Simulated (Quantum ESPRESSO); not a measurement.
# Beryllium (P6_3/mmc): functionals and potentials for phonons, part 2 of 2

How much do the vibrations of Beryllium (P6_3/mmc) move from one level of theory to another?

Quantum ESPRESSO 7.5; DFT LDA, scalar-relativistic, plane waves, PseudoDojo norm-conserving pseudopotentials.

So far, frequency from linear response (cm⁻¹): step 11 (check by a frozen phonon, PBE, PseudoDojo NC) 686; step 12 (mode 4) 463.

## 14. Self-consistent run for the response, PBEsol, PseudoDojo NC

Input file scf.in:

```
&control
   calculation = 'scf'
   prefix = 'x'
   outdir = './tmp'
   pseudo_dir = './pseudo'
   tprnfor = .true.
   tstress = .true.
/
&system
   ibrav = 0
   nat = 2
   ntyp = 1
   ecutwfc = 88.0
   occupations = 'smearing'
   smearing = 'mv'
   degauss = 0.02
/
&electrons
   conv_thr = 1.0d-12
   mixing_beta = 0.7
   electron_maxstep = 100
/
ATOMIC_SPECIES
 Be      9.0122  Be.upf
CELL_PARAMETERS angstrom
     2.256925771    0.000000000    0.000000000
    -1.128462886    1.954555053    0.000000000
     0.000000000    0.000000000    3.569957872
ATOMIC_POSITIONS crystal
 Be     0.333333333   0.666666667   0.250000000
 Be     0.666666667   0.333333333   0.750000000
K_POINTS automatic
 20 20 10 0 0 0
```

On the command line:

```bash
OMP_NUM_THREADS=1 mpirun -n 4 pw.x -nk 4 -in scf.in > scf.out
```

Elapsed: 14 s, on 4 MPI ranks of Intel Xeon at 2.70GHz, shared host.

Read from the output:

* pressure: 0.01100 GPa

## 15. Zone-centre response, PBEsol, PseudoDojo NC

It starts from a fresh copy of the ground state of step 14.

Input file ph.in:

```
phonons
&inputph
   prefix = 'x'
   outdir = './tmp'
   fildyn = 'g.dyn'
   tr2_ph = 1.0d-18
   alpha_mix(1) = 0.4
   nmix_ph = 8
/
0.000000000000 0.000000000000 0.000000000000
```

On the command line:

```bash
OMP_NUM_THREADS=1 mpirun -n 4 ph.x -nk 4 -in ph.in > ph.out
```

Wall time 77 s (4 MPI ranks); 5.1 min of CPU time.

Read from the output:

| Quantity | Value |
| --- | --- |
| largest acoustic frequency at the zone centre before the sum rule | -25.29 cm⁻¹ |
| highest optical zone-centre mode (no LO-TO term) | 693.5 cm⁻¹ |
| lowest optical zone-centre mode | 465 cm⁻¹ |

The acoustic modes at Γ come out as far as 25.3 cm⁻¹ from zero, where they should vanish, a sizeable error of basis and grid or of the response kernel of this functional.

## 16. Modes with the sum rule, PBEsol, PseudoDojo NC

Input file dynmat.in:

```
&input
   fildyn = 'g.dyn'
   asr = 'crystal'
   fileig = 'dynmat.eig'
/
```

On the command line:

```bash
dynmat.x -in dynmat.in > dynmat.out
```

Elapsed: 0.7 s, on 1 thread.

Unit eigenvectors of the mass-weighted matrix after the sum rule; no LO-TO term. Modes at Γ:

```
mode  frequency (cm⁻¹)  symmetry
   1               0.0  acoustic
   2               0.0  acoustic
   3               0.0  acoustic
   4             465.0       E2g
   5             465.0       E2g
   6             693.5       B1g
```

With PBEsol and PseudoDojo NC the highest optical mode lies at 694 cm⁻¹, -2.0 % from the first level, in a cell 4.2 % larger.

## 17. A frozen mode, PBEsol, PseudoDojo NC

Input file frozen.in:

```
&control
   calculation = 'scf'
   prefix = 'x'
   outdir = './tmp'
   pseudo_dir = './pseudo'
   tprnfor = .true.
/
&system
   ibrav = 0
   nat = 2
   ntyp = 1
   ecutwfc = 88.0
   occupations = 'smearing'
   smearing = 'mv'
   degauss = 0.02
/
&electrons
   conv_thr = 1.0d-11
   mixing_beta = 0.7
   electron_maxstep = 100
/
ATOMIC_SPECIES
 Be      9.0122  Be.upf
CELL_PARAMETERS angstrom
     2.256925771    0.000000000    0.000000000
    -1.128462886    1.954555053    0.000000000
     0.000000000    0.000000000    3.569957872
ATOMIC_POSITIONS crystal
 Be     0.333333333   0.666666667   0.254201730
 Be     0.666666667   0.333333333   0.745798270
K_POINTS automatic
 20 20 10 0 0 0
```

On the command line:

```bash
OMP_NUM_THREADS=1 mpirun -n 4 pw.x -nk 4 -in frozen.in > frozen.out
```

The job ended after 13 s (4 MPI ranks; 48 s of CPU time).

Read from the output:

```yaml
frequency_from_the_forces: 694.5 cm⁻¹
frequency_from_linear_response: 693.5 cm⁻¹
```

The forces give 694.5 cm⁻¹ against 693.5 cm⁻¹ from linear response after the sum rule.

## 18. A frozen mode, PBEsol, PseudoDojo NC

Edit frozen.in of step 17 so:

```diff
@@ -28,4 +28,4 @@
 ATOMIC_POSITIONS crystal
- Be     0.333333333   0.666666667   0.254201730
- Be     0.666666667   0.333333333   0.745798270
+ Be     0.339979542   0.666666667   0.250000000
+ Be     0.660020458   0.333333333   0.750000000
 K_POINTS automatic
```

The job ended after 30 s (4 MPI ranks).

Numbers from this step:

| Quantity | Value |
| --- | --- |
| frequency from the forces | 464.8 cm⁻¹ |
| frequency from linear response | 465 cm⁻¹ |

The forces give 464.8 cm⁻¹ against 465.0 cm⁻¹ from linear response after the sum rule.

## 19. All levels side by side

Crystal sum rule. Levels:

```
functional                  potentials  ecutwfc (Ry)    k mesh  volume (Å³/atom)  pressure (GPa)  gap (eV)  optical mode 1 (cm⁻¹)  optical mode 2 (cm⁻¹)  optical mode 3 (cm⁻¹)  mean ε∞  CPU time (s)
       LDA  PseudoDojo norm-conserving            88  20x20x10             7.558            0.01         0                  478.1                  478.1                  707.9        –         370.6
       PBE  PseudoDojo norm-conserving            88  20x20x10              7.96            0.01         0                  462.7                  462.7                  686.2        –         351.4
    PBEsol  PseudoDojo norm-conserving            88  20x20x10             7.874            0.01         0                    465                    465                  693.5        –         357.4
```

## 20. Summary of results

```json
{"space group after relaxation": "P6_3/mmc", "volume per atom": "7.56 Å³", "highest optical zone-centre mode (no LO-TO term)": "707.9 cm⁻¹", "lowest optical zone-centre mode": "478.1 cm⁻¹", "imaginary optical modes at the zone centre, first level (no q mesh in this session)": "none", "highest listed optical mode, LDA with PseudoDojo NC": "707.9 cm⁻¹", "highest listed optical mode, PBE with PseudoDojo NC": "686.2 cm⁻¹", "highest listed optical mode, PBEsol with PseudoDojo NC": "693.5 cm⁻¹"}
```

Counted from their means, the levels span 5.2 % in volume and 3.1 % in the highest listed mode. Levels with a larger cell give a softer mode. At the LDA level the optical modes of Beryllium (P6_3/mmc) at the zone centre run from 478 to 708 cm⁻¹. These are harmonic frequencies at zero temperature: anharmonic shifts and linewidths and thermal expansion are left out. In a metal the frequencies hang on the k mesh and the smearing, most of all near Kohn anomalies.

Calculation against experiment:

| quantity | measured | LDA PseudoDojo norm-conserving, Quantum ESPRESSO | PBE PseudoDojo norm-conserving, Quantum ESPRESSO | PBEsol PseudoDojo norm-conserving, Quantum ESPRESSO |
| --- | --- | --- | --- | --- |
| Raman mode, E2g (cm⁻¹) | 455 | 478 (+5.1 %) | 463 (+1.7 %) | 465 (+2.2 %) |

Measured values from arxiv:2109.15077 (2021).

Verdict: The Raman mode is off by +5.1 % at LDA PseudoDojo norm-conserving, Quantum ESPRESSO: fair agreement. Of the levels listed, nearest comes PBE PseudoDojo norm-conserving, Quantum ESPRESSO (+1.7 %). The grades are ours: good and fair within 3 and 7 % for the Raman mode. Zero-point motion and thermal expansion are not in the computed Raman mode.

[Host names and launcher messages were left out of these logs when they were recorded.]

[Logs are printed without paths, hosts, clocks, repeated set-up lines and the standing remarks that a program may print on its own settings, such as how far it seeks lower states.]

[Hosts, paths, dates, database ids (printed as entryN), source tags and the programs' standing remarks are cut or masked in the printed files.]
